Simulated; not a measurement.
# NaI: band edges against volume, part 2 of 4

Aim: follow the gap, extrema and masses of NaI with volume. The cell was relaxed beforehand at this level; its volume lies 18.5 % under that of the starting entry.

DFT LDA, scalar-relativistic, plane waves, PAW.

So far. Step 4 (Band mesh and path, V/V0 1.06): On this path the gap is indirect, 2.65 eV, with the valence top between Γ and X and the conduction bottom at Γ. The least direct gap is 2.68 eV.

## 5. Effective masses, V/V0 1.06

Central differences along 13 directions give the curvature at each extremum. Two step lengths are used, which the caption names.

Contents of input.yaml:

```yaml
crystal:
  lattice:
    - [-2.1607600835, 2.1607600835, 7.5892475301]
    - [2.1607600835, -2.1607600835, 7.5892475301]
    - [2.1607600835, 2.1607600835, -7.5892475301]
  atoms:
    - { symbol: Na, position: [0.25, 0.75, 0.5] }
    - { symbol: Na, position: [0.5, 0.5, 0.0] }
    - { symbol: I, position: [0.75, 0.25, 0.5] }
    - { symbol: I, position: [0.0, 0.0, 0.0] }
kpoints:
  mp_grid: { grid: [10, 10, 10] }
hamiltonian:
  xc: lda
scf:
  occupations: { method: gaussian, width: 0.01 }
  n_extra_bands: 10
output:
  eigenvalues: true
  eigenstates:
    kpoints:
      - [0.0, 0.0, 0.0]
      - [-0.002751165, 0.002751165, 0.002751165]
      - [0.002751165, -0.002751165, 0.002751165]
      - [0.00966293, 0.00966293, -0.00966293]
      - [0.0, 0.0, 0.003890735]
      - [-0.003890735, 0.003890735, 0.0]
      - [0.004887356, 0.008778091, -0.004887356]
      - [-0.008778091, -0.004887356, 0.008778091]
      [... 98 more points cut here ...]
checkpoint:
  read: start.run
  write: ck
  compress: false
  write_wavefunctions: false
  write_every: 100000
```

Run with:

```sh
$ dft run input.yaml --threads 4 --pin off --max-ram 8192MiB --backend cpu --events-out ev --progress --plain --runs-dir out
```

Numbers of over 12 decimals in the logs are rounded to 6 here.

Output:

```text
[...]
Crystal: 4 atoms, lattice volume = 141.733 Å³
Basis set: ecut = 420 eV, 2753 PW (Γ), FFT grids on a1+a3, a2+a3, a3
Bands: 36, of which v1, the nominal top of the filled ones, is band 26 counted from 1 (25 counted from 0)
Symmetry: 16 space group operations
[...]
k-points: 102 of 1000
[...]
SCF iter   3: F=-17649.428970 eV  HF=-17649.428970 eV  |F-HF|=8.37e-10  |Δ(HF+E_count)|=  8.66e-10  Δρ=7.44e-7  dr2=9.07e-10  ethr=5.05e-12  ⟨swp⟩=1.0  Hψ=8912  notcnv=0
SCF 1 converged in 3 iterations: F = -17649.428970 eV  dr2 = 9.07e-10
[...]
SCF converged after 3 iterations
Free energy (F): -17649.428970 eV
[...]
Internal energy: -17649.428970 eV  (E = F + TS)
E sigma→0 (E₀):  -17649.428970 eV
Fermi energy:    4.174226 eV
[...]
--- Band table (eV; the first three rows and the last of 102) ---
  k-point 0: bands = [... 22 lower, 2.1966, 2.2435, 2.2435, 2.8235, 5.5006, 7.3764, 8.3113, 8.7340, ... 6 higher]
  k-point 1: bands = [... 22 lower, 1.9603, 1.9900, 2.0672, 2.8478, 6.0321, 7.8690, 8.4824, 9.1174, ... 6 higher]
  k-point 2: bands = [... 22 lower, 1.5060, 1.5607, 1.6997, 2.8454, 7.0946, 8.3981, 8.6774, 9.7496, ... 6 higher]
  k-point 101: bands = [... 22 lower, 2.0308, 2.0308, 2.4305, 2.4305, 6.6565, 6.6565, 8.7239, 8.7239, ... 6 higher]
```

Elapsed: 9.6 s, on 4 threads of Arm Neoverse V2, shared host; peak memory 0.64 GiB.

This step gave:

| Property | Result |
| --- | --- |
| gap | 2.646 eV |
| least direct gap at the extrema | 2.677 eV |

Principal masses from central differences at 0.008 and 0.03 1/Å; none where several bands meet, where no mass tensor could be fitted or where the gap at the point is too small for a parabola. Band extrema:

| band | point | k1 | k2 | k3 | valleys in the zone | degeneracy | E - E_VBM (eV) | direct gap there (eV) | m1 (m_e) | m2 (m_e) | m3 (m_e) | DOS mass of one valley (m_e) | conductivity mass (m_e) | non-parabolicity (1/eV) |
| --- | --- | --- | --- | --- | --- | --- | --- | --- | --- | --- | --- | --- | --- | --- |
| conduction | Γ | 0 | 0 | 0 | 1 | 1 | 2.646 | 2.677 | 0.264 | 0.264 | 0.285 | 0.271 | 0.271 | - |
| valence | Γ-X 0.30 | 0 | 0 | 0.1486 | 4 | 1 | 0 | 3.679 | 0.407 | 3.5 | 5.01 | 1.93 | 1.02 | - |

Cartesian directions of the cell. Directional masses, by row:

| band | point | branch from the edge | offset from the edge (eV) | m along 100 (m_e) | m along 010 (m_e) | m along 001 (m_e) | m along 110 (m_e) | m along 101 (m_e) | m along 011 (m_e) | m along 111 (m_e) |
| --- | --- | --- | --- | --- | --- | --- | --- | --- | --- | --- |
| conduction | Γ | 1 | 0 | 0.264 | 0.264 | 0.285 | 0.264 | 0.274 | 0.274 | 0.271 |
| valence | Γ-X 0.30 | 1 | 0 | 4.12 | 4.12 | 0.406 | 5.01 | 0.741 | 0.741 | 1.05 |

The band alignment (eV, zero at the valence-band maximum):

|  | energy (eV) |
| --- | --- |
| conduction Γ | 2.65 |
| valence Γ-X 0.30 | 0.00 |

At V/V0 = 1.06 the gap is 2.65 eV, from Γ–X at 0.30 to Γ.

## 6. Another volume, V/V0 1.03

The next volume of the series.

The cell differs from the one that the last finished run ended in (a 8.181 → 7.919 Å, b 8.181 → 7.919 Å, c 8.181 → 7.919 Å, α 149.4 → 148.2°, β 149.4 → 148.2°, γ 43.9 → 45.6°).

Contents of input.yaml:

```yaml
crystal:
  lattice:
    - [-2.1719061345, 2.1719061345, 7.2989614555]
    - [2.1719061345, -2.1719061345, 7.2989614555]
    - [2.1719061345, 2.1719061345, -7.2989614555]
  atoms:
    - { symbol: Na, position: [0.25, 0.75, 0.5] }
    - { symbol: Na, position: [0.5, 0.5, 0.0] }
    - { symbol: I, position: [0.75, 0.25, 0.5] }
    - { symbol: I, position: [0.0, 0.0, 0.0] }
kpoints:
  mp_grid: { grid: [10, 10, 10] }
hamiltonian:
  xc: lda
scf:
  occupations: { method: gaussian, width: 0.02 }
output:
  forces: true
  stress: true
  eigenvalues: true
relax:
  adjacent_minimum: "off"
  f_tol: 0.001
  max_steps: 60
  cell: { stress_tol: 0.02, fix: [volume] }
```

Output:

```text
[...]
Crystal: 4 atoms, lattice volume = 137.722 Å³
Basis set: ecut = 420 eV, 2689 PW (Γ), FFT grids on a1+a3, a2+a3, a3
Bands: 32, of which v1, the nominal top of the filled ones, is band 26 counted from 1 (25 counted from 0)
Symmetry: 16 space group operations
[...]
k-points: 102 of 1000
[...]
--- Relaxed structure (3 steps of the walk, 3 accepted, 1 SCFs on fresh bases) ---
[...]
cell:  # Å, volume = 137.7220 Å³
    - [-2.156651, 2.156651, 7.402589]
    - [2.156651, -2.156651, 7.402589]
    - [2.156651, 2.156651, -7.402589]
  atoms:
    - { symbol: Na, position: [0.25, 0.750000, 0.500000] }
    - { symbol: Na, position: [0.500000, 0.500000, 0] }
    - { symbol: I, position: [0.750000, 0.25, 0.500000] }
    - { symbol: I, position: [0, 0, 0] }
[key lines of the parts left out:]
SCF converged after 7 iterations
Free energy (F): -17649.438105 eV
Fermi energy:    4.481374 eV
P = ⅓ Tr σ = -0.2601 GPa (-2.601 kbar)
```

Run time: 20 s. Hardware: 4 threads; peak memory 0.64 GiB.

Relaxation path:

| step | energy less that of the first step (eV) | largest force component (eV/Å) | pressure (GPa) | volume (Å³) |
| --- | --- | --- | --- | --- |
| 1 | 0.0000 | 0.0000 | -0.50 | 137.72 |
| 2 | -0.0019 | 0.0000 | -0.41 | 137.72 |
| 3 | -0.0029 | 0.0000 | -0.26 | 137.72 |
| 4* | -0.0029 | 0.0000 | -0.26 | 137.72 |

Relaxation steps marked * repeat the geometry before them on a plane-wave basis chosen anew for their cell, so energy and pressure can jump there.

The run keeps the 16 symmetry operations that it works with, so distortions that break them were not tested.

| conventional cell, symmetrised | before | after | change |
| --- | --- | --- | --- |
| a (Å) | 4.344 | 4.313 | -0.7 % |
| b (Å) | 4.344 | 4.313 | -0.7 % |
| c (Å) | 14.598 | 14.805 | +1.4 % |
| volume (Å³/atom) | 34.43 | 34.43 | -0.0 % |

The relaxed structure:

```xyz
4
Lattice="-2.1567 2.1567 7.4026 2.1567 -2.1567 7.4026 2.1567 2.1567 -7.4026" Properties=species:S:1:pos:R:3 pbc="T T T"
Na    2.1567    0.0000    3.7013
Na    0.0000    0.0000    7.4026
I     0.0000    2.1567    3.7013
I     0.0000    0.0000    0.0000
```

The cell shrank by 0.0 % in volume.

## 7. Bands over the whole zone, V/V0 1.03

Contents of input.yaml:

```yaml
crystal:
  lattice:
    - [-2.1566505494, 2.1566505494, 7.4025885895]
    - [2.1566505494, -2.1566505494, 7.4025885895]
    - [2.1566505494, 2.1566505494, -7.4025885895]
  atoms:
    - { symbol: Na, position: [0.25, 0.75, 0.5] }
    - { symbol: Na, position: [0.5, 0.5, 0.0] }
    - { symbol: I, position: [0.75, 0.25, 0.5] }
    - { symbol: I, position: [0.0, 0.0, 0.0] }
kpoints:
  mp_grid: { grid: [10, 10, 10] }
  band_path:
    path:
      - [[0.0, 0.0, 0.0], [0.0, 0.0, 0.5], [0.25, 0.25, 0.25], [0.0, 0.5, 0.0], [0.0, 0.0, 0.0], [0.5, 0.5, -0.5], [0.27121936, 0.72878064, -0.27121936]]
      - [[-0.27121936, 0.27121936, 0.27121936], [0.0, 0.0, 0.0]]
      - [[0.0, 0.0, 0.5], [-0.04243873, 0.04243873, 0.5]]
      - [[0.5, 0.5, -0.04243873], [0.5, 0.5, -0.5]]
    npoints: 8
hamiltonian:
  xc: lda
scf:
  occupations: { method: gaussian, width: 0.01 }
  n_extra_bands: 10
output:
  eigenvalues: true
  boltztrap: { nscf_kmesh: [14, 14, 14] }
checkpoint:
  read: start.run
  write: ck
  compress: false
  write_wavefunctions: false
  write_every: 100000
```

Output:

```text
[...]
Crystal: 4 atoms, lattice volume = 137.722 Å³
Basis set: ecut = 420 eV, 2689 PW (Γ), FFT grids on a1+a3, a2+a3, a3
Bands: 36, of which v1, the nominal top of the filled ones, is band 26 counted from 1 (25 counted from 0)
Symmetry: 16 space group operations
[...]
k-points: 102 of 1000
[...]
--- Band table (eV; the first three rows and the last of 102) ---
  k-point 0: bands = [... 22 lower, 2.4303, 2.4870, 2.4870, 3.1714, 5.7665, 7.6627, 8.5133, 8.9797, ... 6 higher]
  k-point 1: bands = [... 22 lower, 2.1949, 2.2171, 2.3088, 3.1960, 6.3117, 8.1539, 8.7105, 9.3672, ... 6 higher]
  k-point 2: bands = [... 22 lower, 1.7416, 1.7765, 1.9413, 3.1860, 7.3992, 8.6941, 8.9306, 10.0286, ... 6 higher]
  k-point 101: bands = [... 22 lower, 2.2397, 2.2397, 2.7055, 2.7055, 6.9493, 6.9493, 8.9799, 8.9799, ... 6 higher]
[key lines of the parts left out:]
SCF converged after 3 iterations
Free energy (F): -17649.438105 eV
Fermi energy:    4.481284 eV
```

Run time: 16 s. Hardware: 4 threads; peak memory 0.77 GiB; 61 s of CPU time.

Electronic bands along the path, in eV, zero at the Fermi level of the run; v1 is the highest filled band, c1 the lowest empty one:

| point | v4 | v3 | v2 | v1 | c1 | c2 | c3 | c4 |
| --- | --- | --- | --- | --- | --- | --- | --- | --- |
| Γ | -2.05 | -1.99 | -1.99 | -1.31 | 1.28 | 3.18 | 4.03 | 4.50 |
| halfway | -2.94 | -2.93 | -2.67 | -1.33 | 3.35 | 4.08 | 4.08 | 5.15 |
| X | -3.41 | -3.41 | -1.92 | -1.92 | 2.36 | 2.36 | 4.54 | 4.54 |
| halfway | -3.41 | -3.41 | -1.92 | -1.92 | 2.38 | 2.38 | 4.35 | 4.35 |
| P | -3.41 | -3.41 | -1.92 | -1.92 | 2.40 | 2.40 | 4.21 | 4.21 |
| halfway | -2.88 | -2.82 | -2.32 | -1.69 | 3.06 | 3.33 | 3.73 | 5.26 |
| N | -2.71 | -1.99 | -1.78 | -1.75 | 2.93 | 3.60 | 4.24 | 5.53 |
| halfway | -2.91 | -2.04 | -1.86 | -1.44 | 2.50 | 3.81 | 4.12 | 5.32 |
| Γ | -2.05 | -1.99 | -1.99 | -1.31 | 1.28 | 3.18 | 4.03 | 4.50 |
| halfway | -2.18 | -1.85 | -1.85 | -1.84 | 1.77 | 2.91 | 4.33 | 4.49 |
| M | -2.24 | -2.24 | -1.78 | -1.78 | 2.47 | 2.47 | 4.50 | 4.50 |
| halfway | -2.49 | -2.23 | -2.15 | -1.74 | 2.98 | 3.04 | 4.75 | 5.14 |
| S | -2.70 | -2.00 | -1.82 | -1.74 | 2.67 | 3.95 | 4.31 | 5.10 |
| jump to S0 | -2.70 | -2.00 | -1.82 | -1.74 | 2.67 | 3.95 | 4.31 | 5.10 |
| halfway | -3.17 | -1.99 | -1.88 | -1.35 | 2.55 | 3.87 | 4.11 | 5.31 |
| Γ | -2.05 | -1.99 | -1.99 | -1.31 | 1.28 | 3.18 | 4.03 | 4.50 |
| jump to X | -3.41 | -3.41 | -1.92 | -1.92 | 2.36 | 2.36 | 4.54 | 4.54 |
| halfway | -3.41 | -3.41 | -1.92 | -1.92 | 2.37 | 2.37 | 4.52 | 4.52 |
| R | -3.38 | -3.38 | -1.93 | -1.93 | 2.42 | 2.42 | 4.46 | 4.46 |
| jump to G | -3.38 | -3.38 | -1.93 | -1.93 | 2.42 | 2.42 | 4.46 | 4.46 |
| halfway | -2.68 | -2.68 | -2.14 | -2.14 | 3.36 | 3.36 | 4.96 | 4.96 |
| M | -2.24 | -2.24 | -1.78 | -1.78 | 2.47 | 2.47 | 4.50 | 4.50 |

On this path the gap is indirect, 2.57 eV, with the valence top between Γ and X and the conduction bottom at Γ. The least direct gap is 2.59 eV.

## 8. Curvature at the band edges, V/V0 1.03

input.yaml, the sections that differ from step 7:

```yaml
kpoints:
  mp_grid: { grid: [10, 10, 10] }
output:
  eigenvalues: true
  eigenstates:
    kpoints:
      - [0.0, 0.0, 0.0]
      - [-0.002745933, 0.002745933, 0.002745933]
      - [0.002745933, -0.002745933, 0.002745933]
      - [0.009425269, 0.009425269, -0.009425269]
      - [0.0, 0.0, 0.003883335]
      - [-0.003883335, 0.003883335, 0.0]
      - [0.004723004, 0.008606339, -0.004723004]
      - [-0.008606339, -0.004723004, 0.008606339]
      [... 98 more points cut here ...]
# crystal, hamiltonian, scf, checkpoint: as in step 7
```

Output:

```text
[...]
Crystal: 4 atoms, lattice volume = 137.722 Å³
Basis set: ecut = 420 eV, 2689 PW (Γ), FFT grids on a1+a3, a2+a3, a3
Bands: 36, of which v1, the nominal top of the filled ones, is band 26 counted from 1 (25 counted from 0)
Symmetry: 16 space group operations
[...]
k-points: 102 of 1000
[...]
--- Band table (eV; the first three rows and the last of 102) ---
  k-point 0: bands = [... 22 lower, 2.4303, 2.4870, 2.4870, 3.1714, 5.7665, 7.6627, 8.5133, 8.9797, ... 6 higher]
  k-point 1: bands = [... 22 lower, 2.1949, 2.2171, 2.3088, 3.1960, 6.3117, 8.1539, 8.7105, 9.3672, ... 6 higher]
  k-point 2: bands = [... 22 lower, 1.7416, 1.7765, 1.9413, 3.1860, 7.3992, 8.6941, 8.9306, 10.0286, ... 6 higher]
  k-point 101: bands = [... 22 lower, 2.2397, 2.2397, 2.7055, 2.7055, 6.9493, 6.9493, 8.9799, 8.9799, ... 6 higher]
[key lines of the parts left out:]
SCF converged after 3 iterations
Free energy (F): -17649.438105 eV
Fermi energy:    4.481284 eV
```

Elapsed: 9.4 s, on 4 threads; peak memory 0.62 GiB; 36 s of CPU time.

Principal masses from central differences at 0.008 and 0.03 1/Å; none where several bands meet, where no mass tensor could be fitted or where the gap at the point is too small for a parabola. Band extrema:

| band | point | k1 | k2 | k3 | valleys in the zone | degeneracy | E - E_VBM (eV) | direct gap there (eV) | m1 (m_e) | m2 (m_e) | m3 (m_e) | DOS mass of one valley (m_e) | conductivity mass (m_e) | non-parabolicity (1/eV) |
| --- | --- | --- | --- | --- | --- | --- | --- | --- | --- | --- | --- | --- | --- | --- |
| conduction | Γ | 0 | 0 | 0 | 1 | 1 | 2.566 | 2.595 | 0.259 | 0.259 | 0.275 | 0.264 | 0.264 | - |
| valence | Γ-X 0.28 | 0 | 0 | 0.1392 | 4 | 1 | 0 | 3.52 | 0.374 | 3.1 | 4.36 | 1.71 | 0.929 | - |

At V/V0 = 1.03 the gap is 2.57 eV, from Γ–X at 0.28 to Γ, against 2.65 eV (Γ–X at 0.30 to Γ) at 1.06.

## 9. Another volume, V/V0 0.97

The next volume of the series.

The cell differs from the one that the last finished run ended in (a 8.006 → 7.762 Å, b 8.006 → 7.762 Å, c 8.006 → 7.762 Å, α 148.7 → 148.2°, β 148.7 → 148.2°, γ 44.8 → 45.6°).

Contents of input.yaml:

```yaml
crystal:
  lattice:
    - [-2.1288867313, 2.1288867313, 7.1543893855]
    - [2.1288867313, -2.1288867313, 7.1543893855]
    - [2.1288867313, 2.1288867313, -7.1543893855]
  atoms:
    - { symbol: Na, position: [0.25, 0.75, 0.5] }
    - { symbol: Na, position: [0.5, 0.5, 0.0] }
    - { symbol: I, position: [0.75, 0.25, 0.5] }
    - { symbol: I, position: [0.0, 0.0, 0.0] }
kpoints:
  mp_grid: { grid: [10, 10, 10] }
hamiltonian:
  xc: lda
scf:
  occupations: { method: gaussian, width: 0.02 }
output:
  forces: true
  stress: true
  eigenvalues: true
relax:
  adjacent_minimum: "off"
  f_tol: 0.001
  max_steps: 60
  cell: { stress_tol: 0.02, fix: [volume] }
```

Output:

```text
[...]
Crystal: 4 atoms, lattice volume = 129.699 Å³
Basis set: ecut = 420 eV, 2519 PW (Γ), FFT grids on a1+a3, a2+a3, a3
Bands: 32, of which v1, the nominal top of the filled ones, is band 26 counted from 1 (25 counted from 0)
Symmetry: 16 space group operations
[...]
k-points: 102 of 1000
[...]
--- Relaxed structure (3 steps of the walk, 3 accepted, 1 SCFs on fresh bases) ---
[...]
cell:  # Å, volume = 129.6993 Å³
    - [-2.143494, 2.143494, 7.057209]
    - [2.143494, -2.143494, 7.057209]
    - [2.143494, 2.143494, -7.057209]
  atoms:
    - { symbol: Na, position: [0.250000, 0.750000, 0.500000] }
    - { symbol: Na, position: [0.500000, 0.500000, 0] }
    - { symbol: I, position: [0.750000, 0.250000, 0.500000] }
    - { symbol: I, position: [0, 0, 0] }
[key lines of the parts left out:]
SCF converged after 7 iterations
Free energy (F): -17649.437390 eV
Fermi energy:    5.154848 eV
P = ⅓ Tr σ = 0.3479 GPa (3.479 kbar)
```

The job ended after 19 s (4 threads; peak memory 0.62 GiB).

The steps of the relaxation:

| step | energy less that of the first step (eV) | largest force component (eV/Å) | pressure (GPa) | volume (Å³) |
| --- | --- | --- | --- | --- |
| 1 | 0.0000 | 0.0000 | 0.60 | 129.70 |
| 2 | -0.0024 | 0.0000 | 0.48 | 129.70 |
| 3 | -0.0033 | 0.0000 | 0.35 | 129.70 |
| 4* | -0.0032 | 0.0000 | 0.35 | 129.70 |

Relaxation steps marked * repeat the geometry before them on a plane-wave basis chosen anew for their cell, so energy and pressure can jump there.

The run keeps the 16 symmetry operations that it works with, so distortions that break them were not tested.

| conventional cell, symmetrised | before | after | change |
| --- | --- | --- | --- |
| a (Å) | 4.258 | 4.287 | +0.7 % |
| b (Å) | 4.258 | 4.287 | +0.7 % |
| c (Å) | 14.309 | 14.114 | -1.4 % |
| volume (Å³/atom) | 32.42 | 32.42 | -0.0 % |

Final coordinates:

```cif
data_structure
_symmetry_space_group_name_H-M 'P 1'
_symmetry_Int_Tables_number 1
_cell_length_a 7.6807
_cell_length_b 7.6807
_cell_length_c 7.6807
_cell_angle_alpha 147.590
_cell_angle_beta 147.590
_cell_angle_gamma 46.491
_cell_volume 129.70
loop_
_atom_site_label
_atom_site_type_symbol
_atom_site_fract_x
_atom_site_fract_y
_atom_site_fract_z
_atom_site_occupancy
Na1 Na 0.25000 0.75000 0.50000 1
Na2 Na 0.50000 0.50000 0.00000 1
I3 I 0.75000 0.25000 0.50000 1
I4 I 0.00000 0.00000 0.00000 1
```

The cell shrank by 0.0 % in volume.

(Part 2 of 4 ends here.)

[Launcher and loader lines and one remark on files are left out of these logs.]

[Logs are printed without paths, hosts, clocks, repeated set-up lines and the standing remarks that a program may print on its own settings, such as how far it seeks lower states.]

[Hosts, paths, dates, database ids (printed as entryN), source tags and the programs' standing remarks are cut or masked in the printed files.]
